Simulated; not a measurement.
# Quasiparticle gap of LaRhO3 (Pnma)

Aim: the quasiparticle gap of LaRhO3 (Pnma), starting from LDA.

Calculated with an electronic-structure code; LDA, then G0W0 on it, plane waves, PAW.

## (1) Starting point

Symmetry: Pnma, No. 62, orthorhombic system. The conventional cell has a = 5.700 Å, b = 7.897 Å, c = 5.524 Å, α = 90.00°, β = 90.00°, γ = 90.00°. Nearest to La lie 8 O at 2.37 to 2.75 Å. Nearest to Rh lie 6 O at 2.04 to 2.07 Å. O has 2 Rh at 2.05 to 2.07 Å and 3 La at 2.40 to 2.75 Å nearest. Nearest to O lie 2 Rh at 2.04 Å and 2 La at 2.37 to 2.48 Å. Farther neighbours and most contacts between anions are not listed.

The cell and positions come from the Crystallography Open Database and are kept as given unless a step says otherwise. Spin-orbit coupling is left out unless a step names it. The default PAW set here is soft_2. Its files were made with PBE.

## (2) The LDA band structure

Levels along a band path and on the mesh show where this functional puts the band edges.

This step: DFT, LDA, plane waves, PAW.

Contents of input.yaml:

```yaml
crystal:
  lattice:
    - [5.7005, 0.0, 0.0]
    - [0.0, 7.8968, 0.0]
    - [0.0, 0.0, 5.5242]
  atoms:
    - { symbol: La, position: [0.44296, 0.25, 0.51397] }
    - { symbol: La, position: [0.05704, 0.75, 0.01397] }
    - { symbol: La, position: [0.94296, 0.25, 0.98603] }
    - { symbol: La, position: [0.55704, 0.75, 0.48603] }
    - { symbol: Rh, position: [0.0, 0.0, 0.5] }
    - { symbol: Rh, position: [0.5, 0.0, 0.0] }
    - { symbol: Rh, position: [0.5, 0.5, 0.0] }
    - { symbol: Rh, position: [0.0, 0.5, 0.5] }
    - { symbol: O, position: [0.2022, 0.0475, 0.803] }
    - { symbol: O, position: [0.2978, 0.9525, 0.303] }
    - { symbol: O, position: [0.7022, 0.4525, 0.697] }
    - { symbol: O, position: [0.7978, 0.5475, 0.197] }
    - { symbol: O, position: [0.7978, 0.9525, 0.197] }
    - { symbol: O, position: [0.7022, 0.0475, 0.697] }
    - { symbol: O, position: [0.2978, 0.5475, 0.303] }
    - { symbol: O, position: [0.2022, 0.4525, 0.803] }
    - { symbol: O, position: [0.0204, 0.25, 0.4082] }
    - { symbol: O, position: [0.4796, 0.75, 0.9082] }
    - { symbol: O, position: [0.5204, 0.25, 0.0918] }
    - { symbol: O, position: [0.9796, 0.75, 0.5918] }
kpoints:
  mp_grid: { grid: [4, 4, 4] }
  band_path:
    path:
      - [[0.0, 0.0, 0.0], [0.5, 0.0, 0.0], [0.5, 0.5, 0.0], [0.0, 0.5, 0.0], [0.0, 0.0, 0.0], [0.0, 0.0, 0.5], [0.5, 0.0, 0.5], [0.5, 0.5, 0.5], [0.0, 0.5, 0.5], [0.0, 0.0, 0.5]]
      - [[0.5, 0.0, 0.0], [0.5, 0.0, 0.5]]
      - [[0.0, 0.5, 0.0], [0.0, 0.5, 0.5]]
      - [[0.5, 0.5, 0.0], [0.5, 0.5, 0.5]]
    npoints: 10
hamiltonian:
  xc: lda
scf:
  occupations: { method: fermi_dirac, width: 0.02 }
  n_extra_bands: 10
output:
  eigenvalues: true
```

Started as:

```
> dft run input.yaml --threads 24 --pin off --max-ram 82944MiB --backend cuda --events-out ev --progress --plain --runs-dir out --devices 1 --max-vram 78GiB
```

Numbers of over 12 decimals in the logs are rounded to 6 here.

Log:

```text
scf.n_extra_bands = 10 over 92 filled bands (N_el = 184.0): the run solves 102 bands
GPUs: using 1 of 1 available (devices: 1).
Engine: dft, aarch64-unknown-linux-gnu
Pseudopotentials: kind: paw
Pseudopotential: La, paw, valence charge 11, recommended cutoff 420 eV (normal), La.paw
Pseudopotential: Rh, paw, valence charge 17, recommended cutoff 420 eV (normal), Rh.paw
Pseudopotential: O, paw, valence charge 6, recommended cutoff 420 eV (normal), O.paw
Functional definition: SPW92
  exchange = slater_x
  correlation = pw_c
concurrent solve slots: 14 of 24 are kept, ahead of what memory takes: no pass of the eigensolver takes more rounds on 14
device memory: the entry about to start is reckoned to put 12.9 GiB on a device that reports 179.5 GiB free (of which the cap on the GPU budget leaves the run 78.0 GiB)
GPU FFT provider: cuFFT
GPU libraries: cuBLAS 13.8.1, cuFFT 12.4.0, cuSOLVER 12.3.2
GPU matrix products: emulated (plane waves: as basis.precision tells), large ones in fixed point in workspaces of 1.00 GiB
Crystal: 20 atoms, lattice volume = 248.676 Å³
Basis set: ecut = 420 eV, 4875 PW (Γ)
Bands: 102, of which v1, the nominal top of the filled ones, is band 92 counted from 1 (91 counted from 0)
Symmetry: 8 space group operations
Space group: Pnma (ITA 62), of the structure as read, at distance tolerance 6.3e-5 Å
k-points: 27 of 64
Non-local potential: La, projectors of the file, l = 0: 3, l = 1: 2, l = 2: 2, l = 3: 3
Non-local potential: Rh, projectors of the file, l = 0: 3, l = 1: 2, l = 2: 2, l = 3: 1
Non-local potential: O, projectors of the file, l = 0: 2, l = 1: 2, l = 2: 1
PAW form: soft (Blöchl's): semilocal exchange-correlation on the pseudo side does not see the compensation charge
PAW frozen core: La, regenerated for the run's functional, and the local potential with it (the file was generated under x = pbe(κ = 0.804, μ = 0.219515), c = pbe(β = 0.066725))
PAW frozen core: Rh, regenerated for the run's functional, and the local potential with it (the file was generated under x = pbe(κ = 0.804, μ = 0.219515), c = pbe(β = 0.066725))
PAW frozen core: O, regenerated for the run's functional, and the local potential with it (the file was generated under x = pbe(κ = 0.804, μ = 0.219515), c = pbe(β = 0.066725))
PAW one-centre angular grid: La, 590 points (default); XC on 64 Gauss nodes
PAW one-centre angular grid: Rh, 590 points (default); XC on 64 Gauss nodes
PAW one-centre angular grid: O, 110 points (default); XC on 64 Gauss nodes
Initial density: superposition of atomic densities (neutral atoms: chi_scale 0, normalization atom), corrected by the library's trained network
Initial wavefunctions: pseudopotential atomic-orbital guess
GPU buffer pool allocated for 86400 grid points (all kernels)
GPU transforms: local potential and band sums: pruned to the plane-wave sphere, on 40×54×40
Functional: x = slater, c = lda
SCF iter   1: F=—  HF=-56096.531598 eV  |F-HF|=—  |Δ(HF+E_count)|=         —  Δρ=1.82e-2  dr2=7.16e-1  ethr=1.77e-3  ⟨swp⟩=6.7  Hψ=10413  notcnv=0
preconditioner: auto → Resta (q_TF=auto, 2.595 Å⁻¹)  ε∞=8.9  [insulator: Δε(μ)=0.559 eV  Ē_g=10.023 eV  σ=0.020 eV  W_gap=1.00  n_scr=66 (ndim 8)  ℏωp=28.3 eV  f_vac=0.000  D(μ)=0.00/eV (n_scr^D=0)  ε∞_Penn≈8.9]
SCF iter   2: F=—  HF=-56096.362062 eV  |F-HF|=—  |Δ(HF+E_count)|=   1.70e-1  Δρ=5.16e-3  dr2=3.19e-2  ethr=3.89e-4  ⟨swp⟩=3.6  Hψ=5100  notcnv=0  defer=96
SCF iter   3: F=—  HF=-56096.353926 eV  |F-HF|=—  |Δ(HF+E_count)|=   8.14e-3  Δρ=2.38e-3  dr2=6.34e-3  ethr=1.73e-5  ⟨swp⟩=2.6  Hψ=5284  notcnv=0  defer=96
SCF iter   4: F=—  HF=-56096.352195 eV  |F-HF|=—  |Δ(HF+E_count)|=   1.73e-3  Δρ=2.42e-4  dr2=1.37e-4  ethr=3.44e-6  ⟨swp⟩=2.5  Hψ=4698  notcnv=0  defer=96
SCF iter   5: F=—  HF=-56096.351861 eV  |F-HF|=—  |Δ(HF+E_count)|=   3.35e-4  Δρ=5.68e-5  dr2=9.17e-6  ethr=7.44e-8  ⟨swp⟩=2.6  Hψ=4662  notcnv=0  defer=96
SCF iter   6: F=—  HF=-56096.352252 eV  |F-HF|=—  |Δ(HF+E_count)|=   3.92e-4  Δρ=1.72e-5  dr2=5.99e-7  ethr=4.99e-9  ⟨swp⟩=2.1  Hψ=4221  notcnv=0  defer=96
SCF iter   7: F=-56096.352252 eV  HF=-56096.352252 eV  |F-HF|=4.66e-8  |Δ(HF+E_count)|=   8.02e-8  Δρ=4.89e-6  dr2=7.99e-8  ethr=5.43e-11  ⟨swp⟩=18.3  Hψ=11064  notcnv=0
SCF 1 converged in 7 iterations: F = -56096.352252 eV  dr2 = 7.99e-8
  greatest PAW one-centre occupation: 1.000 electrons in one spin orbital (limit 2), on the Rh atom at site 5 (counted from 0), in its partial waves of l = 0
device memory: the entry about to start is reckoned to put 28.6 GiB on a device that reports 182.4 GiB free (of which the cap on the GPU budget leaves the run 78.0 GiB)
NSCF: frozen V_eff on 124 k-points, pencils in batches of 32, up to order 452
SCF converged after 7 iterations
Free energy (F): -56096.352252 eV
Harris-Foulkes:  -56096.352252 eV  (|F-HF|=4.66e-8)
Internal energy: -56096.352252 eV  (E = F + TS)
E sigma→0 (E₀):  -56096.352252 eV
Entropy (-TS):   -0.000000 eV (-0.000 meV/atom)
Fermi energy:    13.950270 eV
--- Per-component energies (eV) ---
  E_band       = -639.348709
  E_kinetic    = 5146.465232
  E_local      = -13767.541704  (includes V_loc(G=0)·N_el)
  E_nonlocal   = 2445.069893
  E_hartree    = 5081.835826
  E_xc         = -2304.693896
  E_vxc        = -2819.482978  (∫ρ·V_xc dr)
  E_paw        = -36598.102235  (= ΣΔE_a)
  E_vpaw       = -1807.582330  (= ΣTr[D̂ρ^β])
  E_aug_tail   = 0.034103  (compensation charges beyond the density's cutoff)
  E_ewald      = -16104.363323
  E_core_change = 4.943852  (= ΣΔE_core)
  E_smearing   = -0.000000  (= −TS)
  E_closure    = -0.000000  (closes the sum)
  Σ components = -56096.352252   (vs F -56096.352252, Δ=0.00e0)
--- Band table (eV; the first three rows and the last of 27) ---
  k-point 0: bands = [... 88 lower, 13.0774, 13.2335, 13.4773, 13.7052, 14.2386, 14.2729, 14.3867, 14.6968, ... 6 higher]
  k-point 1: bands = [... 88 lower, 13.1624, 13.3027, 13.4320, 13.5875, 14.3828, 14.4141, 14.4579, 14.6297, ... 6 higher]
  k-point 2: bands = [... 88 lower, 13.0316, 13.0316, 13.4723, 13.4723, 14.4782, 14.4782, 15.5350, 15.5350, ... 6 higher]
  k-point 26: bands = [... 88 lower, 13.3228, 13.3228, 13.3228, 13.3228, 14.4829, 14.4829, 14.4829, 14.4829, ... 6 higher]
```

Elapsed: 2.6 s, on 1 × NVIDIA GB200 (shared by 2 runs) with 24 threads of Arm Neoverse V2, shared host; peak memory 1.2 GiB; 10 s of CPU time.

Reading the cycles: dr2 is the Hartree energy of the density residual (eV), the measure of convergence; HF is the Harris–Foulkes estimate of the energy, which meets the free energy F at convergence.

Numbers from this step:

* filled bands: 92
* gap: 0.5244 eV
* valence top at: Γ
* conduction bottom at: k = (0.000, 0.300, 0.000)
* least direct gap: 0.5334 eV

Over mesh and path the gap is 0.524 eV, from k = Γ to k = (0.000, 0.300, 0.000). The least direct gap found is 0.533 eV, at k = Γ.

The electronic bands at the labelled points (eV, zero at the top of the highest nominally filled band):

```
    point  band 89  band 90  band 91  band 92  band 93  band 94  band 95  band 96
        Γ    -0.63    -0.47    -0.23     0.00     0.53     0.57     0.68     0.99
  halfway    -0.61    -0.45    -0.29    -0.07     0.63     0.66     0.67     0.90
        X    -0.66    -0.66    -0.27    -0.27     0.71     0.71     1.64     1.64
  halfway    -0.60    -0.60    -0.43    -0.43     0.99     0.99     1.66     1.66
        S    -0.70    -0.70    -0.70    -0.70     1.67     1.67     1.67     1.67
  halfway    -0.44    -0.44    -0.40    -0.40     0.66     0.66     1.39     1.39
        Y    -0.36    -0.36    -0.22    -0.22     0.54     0.54     1.21     1.21
  halfway    -0.54    -0.50    -0.24    -0.09     0.53     0.57     0.73     1.34
        Γ    -0.63    -0.47    -0.23     0.00     0.53     0.57     0.68     0.99
  halfway    -0.54    -0.40    -0.27    -0.12     0.68     0.71     0.75     0.92
        Z    -0.67    -0.67    -0.23    -0.23     0.77     0.77     1.83     1.83
  halfway    -0.56    -0.56    -0.26    -0.26     0.62     0.62     1.26     1.26
        U    -0.38    -0.38    -0.20    -0.20     0.54     0.54     0.92     0.92
  halfway    -0.39    -0.39    -0.28    -0.28     0.59     0.59     0.89     0.89
        R    -0.38    -0.38    -0.38    -0.38     0.78     0.78     0.78     0.78
  halfway    -0.60    -0.60    -0.49    -0.49     1.07     1.07     1.08     1.08
        T    -0.72    -0.72    -0.52    -0.52     1.78     1.78     1.82     1.82
  halfway    -0.52    -0.52    -0.38    -0.38     1.04     1.04     1.81     1.81
        Z    -0.67    -0.67    -0.23    -0.23     0.77     0.77     1.83     1.83
jump to X    -0.66    -0.66    -0.27    -0.27     0.71     0.71     1.64     1.64
  halfway    -0.47    -0.47    -0.22    -0.22     0.57     0.57     1.20     1.20
        U    -0.38    -0.38    -0.20    -0.20     0.54     0.54     0.92     0.92
jump to Y    -0.36    -0.36    -0.22    -0.22     0.54     0.54     1.21     1.21
  halfway    -0.43    -0.43    -0.40    -0.40     0.73     0.73     1.42     1.42
        T    -0.72    -0.72    -0.52    -0.52     1.78     1.78     1.82     1.82
jump to S    -0.70    -0.70    -0.70    -0.70     1.67     1.67     1.67     1.67
```

## (3) One-shot GW

G0W0 replaces the xc potential by a self-energy built once from the orbitals of the start. Levels are corrected in the window of bands that the input names, at points of the mesh.

This step: G0W0 on LDA, plane waves, PAW.

input.yaml, the sections that differ from step 2:

```yaml
kpoints:
  mp_grid: { grid: [2, 2, 2] }
scf:
  occupations: { method: fixed }
gw:
  n_empty_bands: 935
  ecut_chi: 140.0
  qp_bands: [v4, c4]
  qp_kpoints: band_edges
  screening: { model: contour_deformation }
# crystal, hamiltonian: as in step 2
# output: removed
```

Log:

```text
GPUs: using 1 of 1 available (devices: 1).
[...]
Crystal: 20 atoms, lattice volume = 248.676 Å³
Basis set: ecut = 420 eV, 4875 PW (Γ)
Bands: 112, of which v1, the nominal top of the filled ones, is band 92 counted from 1 (91 counted from 0)
Symmetry: 8 space group operations
[...]
k-points: 8
[...]
SCF iter   1: F=—  HF=-56096.789886 eV  |F-HF|=—  |Δ(HF+E_count)|=         —  Δρ=1.88e-2  dr2=7.38e-1  ethr=1.77e-3  ⟨swp⟩=4.0  Hψ=2765  notcnv=0  defer=132
[...]
SCF iter   9: F=-56096.607289 eV  HF=-56096.607289 eV  |F-HF|=2.80e-9  |Δ(HF+E_count)|=   1.15e-8  Δρ=1.37e-6  dr2=6.51e-9  ethr=5.43e-11  ⟨swp⟩=14.1  Hψ=3531  notcnv=0
SCF 1 converged in 9 iterations: F = -56096.607289 eV  dr2 = 6.51e-9
[...]
NSCF: frozen V_eff on 8 k-points
[...]
SCF converged after 9 iterations
[...]
0    96     14.7096   -21.3379    -4.3833   -26.5776  0.6684    15.6075    15.5660  root
     1    89     13.0445   -29.5141     4.1333   -25.5620  0.6559    13.2232    13.2256  root
     1    90     13.0445   -29.5141     4.1333   -25.5620  0.6559    13.2232    13.2256  root
     1    91     13.4796   -29.8040     4.5709   -25.3374  0.6747    13.5833    13.5839  root
     1    92     13.4796   -29.8040     4.5709   -25.3374  0.6747    13.5833    13.5839  root
     1    93     14.4903   -21.7691    -3.8426   -26.4332  0.6843    15.3573    15.3119  root
     1    94     14.4903   -21.7691    -3.8426   -26.4332  0.6843    15.3573    15.3119  root
     1    95     15.5481   -20.6841    -4.8854   -26.4554  0.6375    16.3909    16.4340  root
     1    96     15.5481   -20.6841    -4.8854   -26.4554  0.6375    16.3909    16.4340  root
     2    89     13.3531   -29.7760     4.3607   -25.5422  0.6739    13.4792    13.4800  root
     2    90     13.3531   -29.7760     4.3607   -25.5422  0.6739    13.4792    13.4800  root
     2    91     13.4949   -29.9269     4.7217   -25.2952  0.6708    13.5843    13.5849  root
     2    92     13.4949   -29.9269     4.7217   -25.2952  0.6708    13.5843    13.5849  root
     2    93     14.2641   -23.2747    -2.5154   -26.5350  0.6780    15.0272    15.0090  root
     2    94     14.2641   -23.2747    -2.5154   -26.5350  0.6780    15.0272    15.0090  root
     2    95     14.9249   -20.6441    -4.6738   -26.1803  0.6646    15.8182    15.7874  root
     2    96     14.9249   -20.6441    -4.6738   -26.1803  0.6646    15.8182    15.7874  root
     3    89     12.9924   -29.5847     4.6795   -25.0313  0.6461    13.1185    13.1185  root
     3    90     12.9924   -29.5847     4.6795   -25.0313  0.6461    13.1185    13.1185  root
     3    91     13.1966   -29.2069     4.2650   -25.0678  0.6686    13.3215    13.3225  root
     3    92     13.1966   -29.2069     4.2650   -25.0678  0.6686    13.3215    13.3225  root
     3    93     15.4980   -20.3610    -5.0223   -26.3194  0.6457    16.3992    16.4341  root
     3    94     15.4980   -20.3610    -5.0223   -26.3194  0.6457    16.3992    16.4341  root
     3    95     15.5421   -20.6321    -4.8597   -26.3788  0.6450    16.3937    16.4290  root
     3    96     15.5421   -20.6321    -4.8597   -26.3788  0.6450    16.3937    16.4290  root
     4    89     13.0524   -29.6530     4.6292   -25.1358  0.6545    13.1635    13.1645  root
     4    90     13.0524   -29.6530     4.6292   -25.1358  0.6545    13.1635    13.1645  root
     4    91     13.4424   -30.1891     4.7001   -25.5779  0.6703    13.5308    13.5313  root
     4    92     13.4424   -30.1891     4.7001   -25.5779  0.6703    13.5308    13.5313  root
     4    93     14.4232   -21.5058    -4.0274   -26.3803  0.6873    15.3176    15.2702  root
     4    94     14.4232   -21.5058    -4.0274   -26.3803  0.6873    15.3176    15.2702  root
     4    95     15.3613   -19.9911    -4.8457   -25.7360  0.6517    16.2449    16.2605  root
     4    96     15.3613   -19.9911    -4.8457   -25.7360  0.6517    16.2449    16.2605  root
     5    89     13.3359   -30.0590     4.7363   -25.4197  0.6660    13.4321    13.4328  root
     5    90     13.3359   -30.0590     4.7363   -25.4197  0.6660    13.4321    13.4328  root
     5    91     13.5172   -30.1947     4.7764   -25.4973  0.6735    13.5959    13.5963  root
     5    92     13.5172   -30.1947     4.7764   -25.4973  0.6735    13.5959    13.5963  root
     5    93     14.2619   -23.1138    -2.7788   -26.6507  0.6836    15.0613    15.0201  root
     5    94     14.2619   -23.1138    -2.7788   -26.6507  0.6836    15.0613    15.0201  root
     5    95     14.6435   -20.9036    -4.4274   -26.1880  0.6625    15.5124    15.5005  root
[...]
6    93     15.3902   -20.1888    -4.8814   -25.9840  0.6465    16.2793    16.3041  root
     6    94     15.3902   -20.1888    -4.8814   -25.9840  0.6465    16.2793    16.3041  root
     6    95     15.3902   -20.1888    -4.8814   -25.9840  0.6465    16.2793    16.3041  root
     6    96     15.3902   -20.1888    -4.8814   -25.9840  0.6465    16.2793    16.3041  root
     7    89     13.3311   -29.8218     4.6501   -25.2707  0.6645    13.4294    13.4301  root
     7    90     13.3311   -29.8218     4.6501   -25.2707  0.6645    13.4294    13.4301  root
     7    91     13.3311   -29.8218     4.6501   -25.2707  0.6645    13.4294    13.4301  root
     7    92     13.3311   -29.8218     4.6501   -25.2707  0.6645    13.4294    13.4301  root
     7    93     14.5005   -21.3898    -4.1149   -26.3579  0.6787    15.3862    15.3537  root
     7    94     14.5005   -21.3898    -4.1149   -26.3579  0.6787    15.3862    15.3537  root
     7    95     14.5005   -21.3898    -4.1149   -26.3579  0.6787    15.3862    15.3537  root
     7    96     14.5005   -21.3898    -4.1149   -26.3579  0.6787    15.3862    15.3537  root
```

Elapsed: 15 s, on 1 × NVIDIA GB200 (shared by 2 runs) with 24 threads; peak memory 3.2 GiB.

This step gave:

```
bands summed                                    : 1027
RPA ε∞ on this mesh (eigenvalues)               : 7.465, 7.989, 8.518
plane waves in the screening matrix             : 943
q-points in the mesh                            : 8
G0W0 gap over the corrected points              : 1.117 eV
k of the valence top                            : 0, 0, 0
k of the conduction bottom                      : 0, 0, 0
starting gap on the mesh                        : 0.5396 eV
Z at the valence top                            : 0.6814
Z at the conduction bottom                      : 0.6784
least direct G0W0 gap over the corrected points : 1.117 eV
```

Over all 8 irreducible mesh points the G0W0 gap is 1.117 eV, direct, at k = Γ. The LDA gap of this run on the mesh is 0.540 eV. The two states that bound the G0W0 gap lie that far apart at the start, so the correction of the gap is 1.117 − 0.540 = +0.577 eV. The start of this run differs from the step before in mesh (4×4×4 and 2×2×2).

Labels follow the order of the start: v1 is the top filled band, c1 the lowest empty one; levels that stay degenerate share a row, the window can cut a multiplet, doubted levels are not marked in this list, bands outside the window were not corrected, and the list may be a part of the corrected levels. Levels before and after the correction, in eV, zero at the valence-band top of each column:

```
           conduction bottom  valence top
Kohn-Sham               0.54         0.00
     G0W0               1.12         0.00
```

```
           level  occupation  energy (eV)
Kohn-Sham   Γ v4           2       -0.634
Kohn-Sham   Γ v3           2       -0.473
Kohn-Sham   Γ v2           2       -0.226
Kohn-Sham   Γ v1           2        0.000
Kohn-Sham   Γ c1           0        0.540
Kohn-Sham   Γ c2           0        0.576
Kohn-Sham   Γ c3           0        0.680
Kohn-Sham   Γ c4           0        0.993
     G0W0   Γ v4           2       -0.642
     G0W0   Γ v3           2       -0.507
     G0W0   Γ v2           2       -0.201
     G0W0   Γ v1           2        0.000
     G0W0   Γ c1           0        1.117
     G0W0   Γ c2           0        1.166
     G0W0   Γ c3           0        1.257
     G0W0   Γ c4           0        1.713
```

The parts of the quasiparticle energy for the two states that bound the G0W0 gap, in eV on the run's own scale (QP = start + Σx + Σc − Vxc, with Σc at the quasiparticle energy):

```
             edge  k  band   start       Σx      Σc      Vxc      Z      QP
      valence top  Γ    92  13.717  −30.170   4.387  −25.919  0.681  13.853
conduction bottom  Γ    93  14.257  −23.546  −2.257  −26.517  0.678  14.970
```

(Part 1 of 2 ends here.)

[Paths, hosts, dates, memory and timing lines, banners, echoed tables and standing remarks are left out of the program output.]

[Logs are printed without paths, hosts, clocks, repeated set-up lines and the standing remarks that a program may print on its own settings, such as how far it seeks lower states.]

[Runs of the session that timed out or met a known fault of the program may be left out.]

[Cells called generated may have been cut or substituted from an entry of the Crystallography Open Database or the Materials Project.]

[Hosts, paths, dates, database ids (printed as entryN), source tags and the programs' standing remarks are cut or masked in the printed files.]

[Where an RPA ε∞ is given, it is that of the G0W0 mesh and is not shown converged in it. Names of k-points follow the symmetry that the program found, which can be lower than the space group named. Band edges on a path are those of the sampled points; other points can move an edge, and change direct to indirect where valleys lie close.]

[Hybrid gaps are those of their k-mesh and are not shown converged in it.]
